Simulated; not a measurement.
**From LDA to G0W0: Be5Pt (F-43m)**

How far does one-shot GW move the LDA gap of Be5Pt (F-43m)?

Main program and level: unnamed code; LDA, then G0W0 on it, plane waves, PAW.

**What was measured.**

- Gap 30 meV: upper bound on transport gap from Arrhenius analysis of resistivity; Arrhenius fit of electrical resistivity in diamond anvil cell; bulk crystal (arc-melted polycrystal, slightly Be-rich with Be inclusions) (“Remarkable low-energy properties of the pseudogapped semimetal Be5Pt”, 2020, arxiv:2005.08327).

Report form: the programs' logs are mostly left out.

### Step 1. Starting point

Symmetry: F-43m, No. 216, cubic system. Conventional cell: a = 5.963 Å, b = 5.963 Å, c = 5.963 Å, α = 90.00°, β = 90.00°, γ = 90.00°. Be has 12 Be at 2.47 Å and 4 Pt at 2.58 Å nearest. Nearest to Be lie 9 Be at 2.10 to 2.47 Å and 3 Pt at 2.47 Å. Nearest to Pt lie 16 Be at 2.47 to 2.58 Å. Farther neighbours are not listed.

The cell and positions are those that the Materials Project relaxed with its own functionals (PBE, PBE+U or r2SCAN), kept fixed. Spin-orbit coupling is left out unless a step names it.

### Step 2. The LDA band structure

The cheap functional maps the bands first; the places of the edges decide which points the dearer methods must see.

This step: DFT, LDA, plane waves, PAW; PAW set soft_1.

input.yaml

```yaml
crystal:
  lattice:
    - [0.0, 2.98130207, 2.98130207]
    - [2.98130207, 0.0, 2.98130207]
    - [2.98130207, 2.98130207, 0.0]
  atoms:
    - { symbol: Be, position: [0.25, 0.25, 0.25] }
    - { symbol: Be, position: [0.62426262, 0.62426262, 0.12721213] }
    - { symbol: Be, position: [0.62426262, 0.12721213, 0.62426262] }
    - { symbol: Be, position: [0.12721213, 0.62426262, 0.62426262] }
    - { symbol: Be, position: [0.62426262, 0.62426262, 0.62426262] }
    - { symbol: Pt, position: [0.0, 0.0, 0.0] }
kpoints:
  mp_grid: { grid: [6, 6, 6] }
  band_path:
    path:
      - [[0.0, 0.0, 0.0], [-0.5, -0.5, 0.0], [-0.375, -0.375, 0.25]]
      - [[-0.375, 0.0, 0.375], [0.0, 0.0, 0.0], [0.0, 0.0, 0.5], [-0.5, -0.25, 0.25], [-0.5, -0.5, 0.0]]
    npoints: 10
hamiltonian:
  xc: lda
  pseudopotentials: { kind: paw, paw: { folder: soft_1 }, xc_functional: pbe }
scf:
  occupations: { method: fermi_dirac, width: 0.02 }
  n_extra_bands: 6
output:
  eigenvalues: true
  write_density: true
  write_potential: true
  elf: true
  volumetric_format: npy
```

Command:

```bash
> dft run input.yaml --threads 4 --pin off --max-ram 138240MiB --backend cuda --events-out ev --progress --plain --runs-dir out --devices 1 --max-vram 26GiB
```

Run time: 3.3 s. Hardware: 1 × NVIDIA H100 80GB HBM3 (shared by 3 runs) with 4 threads of AMD EPYC 7R13 (Zen 3), shared host; peak memory 0.89 GiB; 2.5 s of CPU time.

This step gave:

- filled bands: 14
- gap: 0.1729 eV
- valence top at: k = (-0.150, 0.000, 0.150)
- conduction bottom at: X
- least direct gap: 0.7741 eV

The gap is indirect, with the least direct gap 0.60 eV higher.

The electronic bands at the labelled points (eV, zero at the top of the highest nominally filled band):

| point | band 11 | band 12 | band 13 | band 14 | band 15 | band 16 | band 17 | band 18 |
| --- | --- | --- | --- | --- | --- | --- | --- | --- |
| Γ | -4.02 | -0.31 | -0.31 | -0.31 | 2.58 | 3.21 | 3.21 | 3.21 |
| halfway | -3.39 | -2.15 | -2.14 | -2.14 | 0.72 | 4.97 | 4.97 | 5.06 |
| X | -4.39 | -4.18 | -4.18 | -2.02 | 0.17 | 5.07 | 6.00 | 6.00 |
| halfway | -4.27 | -3.89 | -3.76 | -1.82 | 0.22 | 4.57 | 5.29 | 6.34 |
| U | -4.02 | -3.76 | -3.05 | -1.70 | 0.72 | 3.74 | 4.46 | 6.47 |
| jump to K | -4.02 | -3.76 | -3.05 | -1.70 | 0.72 | 3.74 | 4.46 | 6.47 |
| halfway | -3.99 | -2.80 | -2.17 | -0.33 | 1.47 | 2.73 | 3.69 | 5.27 |
| Γ | -4.02 | -0.31 | -0.31 | -0.31 | 2.58 | 3.21 | 3.21 | 3.21 |
| halfway | -4.16 | -2.44 | -0.83 | -0.83 | 2.44 | 2.44 | 2.92 | 4.77 |
| L | -4.61 | -3.01 | -1.84 | -1.84 | 2.45 | 2.45 | 3.32 | 5.24 |
| halfway | -4.44 | -2.92 | -2.70 | -1.90 | 1.83 | 2.85 | 4.08 | 5.28 |
| W | -4.28 | -4.17 | -3.18 | -0.59 | 0.18 | 3.39 | 3.96 | 6.29 |
| halfway | -4.30 | -4.21 | -3.40 | -1.48 | 0.18 | 4.36 | 4.67 | 6.25 |
| X | -4.39 | -4.18 | -4.18 | -2.02 | 0.17 | 5.07 | 6.00 | 6.00 |

Electrostatic potential energy in the ac plane of a cell with a along [110], b along [-110] and c along [001] of the cube at fractional y = 0.000, with atoms of Be and Pt within 0.2 Å of it. With pseudopotentials it is smooth inside the atoms' cores, unlike the true potential.

Ten even steps from '_' (-54 eV) to '@' (13 eV), each cell a mean:
```
____++@@@@@@@@@@@@##::______++@@@@@@@@@@@@##::__
::==%%@@@@@@%%@@@@@@**::::==%%@@@@@@%%@@@@@@**::
##%%@@@@%%**++##@@@@@@%%##%%@@@@%%**++##@@@@@@%%
@@@@@@@@##==--++%%@@@@@@@@@@@@@@##==--++%%@@@@@@
@@@@@@@@##====**%%@@@@@@@@@@@@@@##====**%%@@@@@@
@@@@@@@@@@####%%@@@@@@@@@@@@@@@@@@####%%@@@@@@@@
@@@@@@@@@@@@@@@@@@@@@@@@@@@@@@@@@@@@@@@@@@@@@@@@
@@@@@@@@@@@@@@@@@@@@@@@@@@@@@@@@@@@@@@@@@@@@@@@@
@@%%**++##@@@@%%**++##@@@@%%**++##@@@@%%**++##@@
@@##==--++%%@@##==--++%%@@##==--++%%@@##==--++%%
@@##====**%%@@##====**%%@@##====**%%@@##====**%%
@@@@####%%@@@@@@####%%@@@@@@####%%@@@@@@####%%@@
@@@@@@@@@@@@@@@@@@@@@@@@@@@@@@@@@@@@@@@@@@@@@@@@
++##@@@@@@@@@@@@@@@@%%**++##@@@@@@@@@@@@@@@@%%**
__::**@@@@@@@@@@@@%%==____::**@@@@@@@@@@@@%%==__
____==@@@@@@@@@@@@##..______==@@@@@@@@@@@@##..__
```
Columns run along a (8.4 Å; values clipped at the 3rd and 97th percentile), rows up along c (6.0 Å), edges of the conventional cell, whose origin can differ from the input's. Atoms in or near the plane, at fractional coordinates: Be at (0.75, 0.75), Be at (0.25, 0.75), Be at (0.88, 0.38), Be at (0.38, 0.38), Be at (0.62, 0.38), Be at (0.12, 0.38), Pt at (0.50, 0.00), Pt at (0.00, 0.00).

ELF in the ac plane of a cell with a along [110], b along [-110] and c along [001] of the cube at fractional y = 0.000, with atoms of Be and Pt within 0.2 Å of it. It is the smooth field of the valence electrons, not physical close to the nuclei.

Ten even steps from '_' (0.01) to '@' (0.87), each cell a mean:
```
****==--++++==++====++******==--++++==++====++**
++++====++====++++====++++++====++====++++====++
==--==++==....--++++======--==++==....--++++====
++++++++::____..==++++++++++++++::____..==++++++
**++++==::____..--==++****++++==::____..--==++**
##**++==--::::--==++**####**++==--::::--==++**##
@@%%**++==========++##%%@@%%**++==========++##%%
@@@@**============++%%@@@@@@**============++%%@@
@@##--..::==++--....++@@@@##--..::==++--....++@@
%%==____..++**--____..##%%==____..++**--____..##
**--____::**##==____..++**--____::**##==____..++
**++==--++####**==--==++**++==--++####**==--==++
====++**##########**++======++**##########**++==
======++**######**============++**######**======
**++====********++--++****++====********++--++**
****++--++++++++====********++--++++++++====****
```
Columns run along a (8.4 Å), rows up along c (6.0 Å), edges of the conventional cell, whose origin can differ from the input's. Atoms in or near the plane, at fractional coordinates: Be at (0.75, 0.75), Be at (0.25, 0.75), Be at (0.88, 0.38), Be at (0.38, 0.38), Be at (0.62, 0.38), Be at (0.12, 0.38), Pt at (0.50, 0.00), Pt at (0.00, 0.00).

### Step 3. The quasiparticle correction

G0W0 replaces the xc potential by the self-energy, built once from these orbitals. Only a window of levels is corrected, while the sums run over the empty bands that the input names. This step takes hard PAW files.

This step: G0W0 on LDA, plane waves, PAW.

input.yaml

```yaml
crystal:
  lattice:
    - [0.0, 2.98130207, 2.98130207]
    - [2.98130207, 0.0, 2.98130207]
    - [2.98130207, 2.98130207, 0.0]
  atoms:
    - { symbol: Be, position: [0.25, 0.25, 0.25] }
    - { symbol: Be, position: [0.62426262, 0.62426262, 0.12721213] }
    - { symbol: Be, position: [0.62426262, 0.12721213, 0.62426262] }
    - { symbol: Be, position: [0.12721213, 0.62426262, 0.62426262] }
    - { symbol: Be, position: [0.62426262, 0.62426262, 0.62426262] }
    - { symbol: Pt, position: [0.0, 0.0, 0.0] }
kpoints:
  mp_grid: { grid: [6, 6, 6] }
hamiltonian:
  xc: lda
  pseudopotentials: { kind: paw, source: dft }
scf:
  occupations: { method: fixed }
gw:
  n_empty_bands: 891
  ecut_chi: 380
  qp_bands: [v2, c2]
  qp_kpoints: band_edges
  screening: { model: contour_deformation }
```

It took 2.1 min on 1 × NVIDIA H100 80GB HBM3 (shared by 3 runs) with 4 threads; peak memory 4.9 GiB.

Numbers from this step:

```
bands summed                                 : 910
RPA ε∞ on this mesh (eigenvalues)            : 23.24, 23.24, 23.24
plane waves in the screening matrix          : 893
q-points in the mesh                         : 216
G0W0 gap on the mesh                         : 0.5053 eV
k of the valence top                         : 0, 0.1667, -0.1667
k of the conduction bottom                   : 0, -0.5, -0.5
starting gap on the mesh                     : 0.2801 eV
Z at the valence top                         : 0.7859
Z at the conduction bottom                   : 0.7602
least direct G0W0 gap on the computed points : 1.548 eV
```

The gap on the mesh goes from 0.28 eV to 0.51 eV, a correction of +0.23 eV. Between the two edge states, bare exchange in place of the xc potential would open the gap by 3.10 eV, and correlation takes back 2.87 eV. The start differs from the 0.17 eV found before because this mesh misses an edge (the files differ too).

Limits: finite bands, cutoff and mesh; model gap, bands may invert with spin-orbit coupling; no spin polarisation; d states lean on the start; no spin-orbit coupling; coarse k mesh. v1 is the top filled band, c1 the lowest empty one. The levels before and after the correction (eV, zero at the valence-band top of each column):

|  | conduction bottom | valence top |
| --- | --- | --- |
| Kohn-Sham | 0.28 | 0.00 |
| G0W0 | 0.51 | 0.00 |

|  | level | occupation | energy (eV) |
| --- | --- | --- | --- |
| Kohn-Sham | (0 0.167 -0.167) v2 | 2 | -1.834 |
| Kohn-Sham | (0 0.167 -0.167) v1 | 2 | 0.000 |
| Kohn-Sham | (0 0.167 -0.167) c1 | 0 | 1.506 |
| Kohn-Sham | (0 0.167 -0.167) c2 | 0 | 2.867 |
| Kohn-Sham | (0 -0.5 -0.5) v2 | 2 | -4.076 |
| Kohn-Sham | (0 -0.5 -0.5) v1 | 2 | -1.912 |
| Kohn-Sham | (0 -0.5 -0.5) c1 | 0 | 0.280 |
| Kohn-Sham | (0 -0.5 -0.5) c2 | 0 | 5.173 |
| G0W0 | (0 0.167 -0.167) v2 | 2 | -1.893 |
| G0W0 | (0 0.167 -0.167) v1 | 2 | 0.000 |
| G0W0 | (0 0.167 -0.167) c1 | 0 | 1.807 |
| G0W0 | (0 0.167 -0.167) c2 | 0 | 3.046 |
| G0W0 | (0 -0.5 -0.5) v2 | 2 | -4.189 |
| G0W0 | (0 -0.5 -0.5) v1 | 2 | -1.993 |
| G0W0 | (0 -0.5 -0.5) c1 | 0 | 0.505 |
| G0W0 | (0 -0.5 -0.5) c2 | 0 | 5.579 |

Mean over the mesh in bins of 0.25 1/Å. The static inverse dielectric function, diagonal by length of q+G:

length of q+G (Å⁻¹), static inverse dielectric function, diagonal and a bar:
```
     0.32      0.074 
     0.80      0.162 ###
     1.27      0.283 #######
     1.76      0.411 ###########
     1.99      0.472 #############
     2.51      0.597 #################
     3.01      0.704 #####################
     3.50      0.788 #######################
     4.00      0.853 #########################
     4.51      0.900 ###########################
     5.00      0.929 ############################
     5.26      0.940 ############################
     5.75      0.955 #############################
     6.25      0.966 #############################
     6.75      0.973 #############################
     7.26      0.979 #############################
     7.75      0.983 ##############################
     8.25      0.987 ##############################
     8.50      0.988 ##############################
     9.00      0.991 ##############################
     9.50      0.994 ##############################
     9.93      0.995 ##############################
```

How the two edges are built up, in eV (the quasiparticle level is the starting level plus Σx plus Σc less Vxc):

| run | edge | start | Σx | Σc | Vxc | Z | QP |
| --- | --- | --- | --- | --- | --- | --- | --- |
| G0W0 | valence top | 13.22 | -14.14 | 0.19 | -13.67 | 0.79 | 12.94 |
| G0W0 | conduction bottom | 13.50 | -17.80 | -2.69 | -20.43 | 0.76 | 13.44 |

The mesh misses an edge: the LDA gap is 0.28 eV on it and 0.17 eV over path and its own mesh together. Taking the shift of +0.23 eV as rigid gives 0.40 eV for the zone.

### Step 4. What spin-orbit coupling does to the gap

The many-body steps leave out spin-orbit coupling, so its effect is taken from a two-component run, with twice the bands.

This step: DFT, LDA with spin-orbit coupling, plane waves, PAW; PAW set soft_1.

input.yaml, as its differences from that of step 3:

```diff
@@ -14,12 +14,26 @@
   mp_grid: { grid: [6, 6, 6] }
+  band_path:
+    path:
+      - [0.0, 0.0, 0.0]
+      - [-0.5, -0.5, 0.0]
+      - [-0.375, -0.375, 0.25]
+      - [-0.375, 0.0, 0.375]
+      - [0.0, 0.0, 0.5]
+      - [-0.5, -0.25, 0.25]
+      - [-0.15, 0.0, 0.15]
+    npoints: 1
 hamiltonian:
   xc: lda
-  pseudopotentials: { kind: paw, source: dft }
+  pseudopotentials: { kind: paw_fr, paw: { folder: soft_1 }, xc_functional: pbe }
 scf:
-  occupations: { method: fixed }
-gw:
-  n_empty_bands: 891
-  ecut_chi: 380
-  qp_bands: [v2, c2]
-  qp_kpoints: band_edges
-  screening: { model: contour_deformation }
+  occupations: { method: fermi_dirac, width: 0.02 }
+  n_extra_bands: 12
+magnetization:
+  noncollinear: true
+  spin_orbit: true
+output:
+  eigenvalues: true
+  write_density: true
+  write_potential: true
+  elf: true
+  volumetric_format: npy
```

It took 5.7 s on 1 × NVIDIA H100 80GB HBM3 (shared by 3 runs) with 4 threads; peak memory 0.91 GiB; 7.9 s of CPU time.

This step gave:

- gap: 0.09068 eV
- valence top at: k = (-0.150, 0.000, 0.150)
- conduction bottom at: W
- least direct gap: 0.6750 eV

The gap stands −0.08 eV against LDA, and the conduction bottom moves to (-0.500, -0.250, 0.250).

With spin-orbit coupling the LDA gap goes from 0.173 eV to 0.091 eV, a change of −0.082 eV, read at the same corners and edge points and on the mesh. Added to the G0W0 gap, 0.398 eV (0.505 eV on the mesh, less 0.107 eV for edges off it), it gives 0.316 eV.

### Step 5. Outcome

```yaml
lda_gap: 0.17 eV, indirect
g0w0_gap_on_the_mesh: 0.51 eV, from k = (0.000, 0.167, -0.167) to k = (0.000, -0.500, -0.500)
g0w0_gap_over_the_zone_rigid_shift: 0.40 eV
with_the_spin_orbit_change: 0.32 eV
gw_settings: 6×6×6 mesh, 891 empty bands, screening to 380 eV, hard PAW files
known_limits: not at the basis limit; no spin polarisation; d states lean on the start; coarse k mesh
```

**Reading.** The correction moves the gap on the mesh from 0.28 eV to 0.51 eV (+0.23 eV): the valence edge shifts by −0.28 eV and the conduction edge by −0.06 eV on the run's own scale. Z is 0.79 and 0.76 at the edges, as usual for well-defined quasiparticles. The GW step took 2.1 min, about 38 times the 3.3 s of the LDA step. The run is at finite bands, cutoff and mesh; with a second rung (552 bands and 270 eV gave 0.55 eV, 910 bands and 380 eV 0.51 eV), a line in one over the bands estimates the limit at 0.43 eV on this mesh. Against experiment, by G0W0@LDA with the spin-orbit change: the gap of 0.32 eV lies +0.29 eV from the measured 30 meV (transport, upper bound, 2020). The step to the limit would move the fundamental gap by −0.07 eV. The calculation has static nuclei and no excitons; a measured gap holds zero-point and thermal motion, which mostly lowers it. The coupling also moves a band edge to another k point, so its change of the gap does not carry over to G0W0 exactly. The 6×6×6 mesh is coarse for this cell (its supercell is 25 Å along the shortest edge). The RPA ε∞ on it, from the LDA start, is 23.24; such meshes misread the long-range screening, most where the gap is narrow. The runs have no spin polarisation. For a closed low-spin shell that is the natural state; where a d or f shell is open it is a constraint, and the gap is then not the crystal's own. With d states at the gap, one-shot GW leans hard on its start.

[Paths, hosts, dates, memory and timing lines, banners, echoed tables and standing remarks are left out of the program output.]

[Logs are printed without paths, hosts, clocks, repeated set-up lines and the standing remarks that a program may print on its own settings, such as how far it seeks lower states.]

[Runs of the session that timed out or met a known fault of the program may be left out.]

[Cells called generated may have been cut or substituted from an entry of the Crystallography Open Database or the Materials Project.]

[Hosts, paths, dates, database ids (printed as entryN), source tags and the programs' standing remarks are cut or masked in the printed files.]
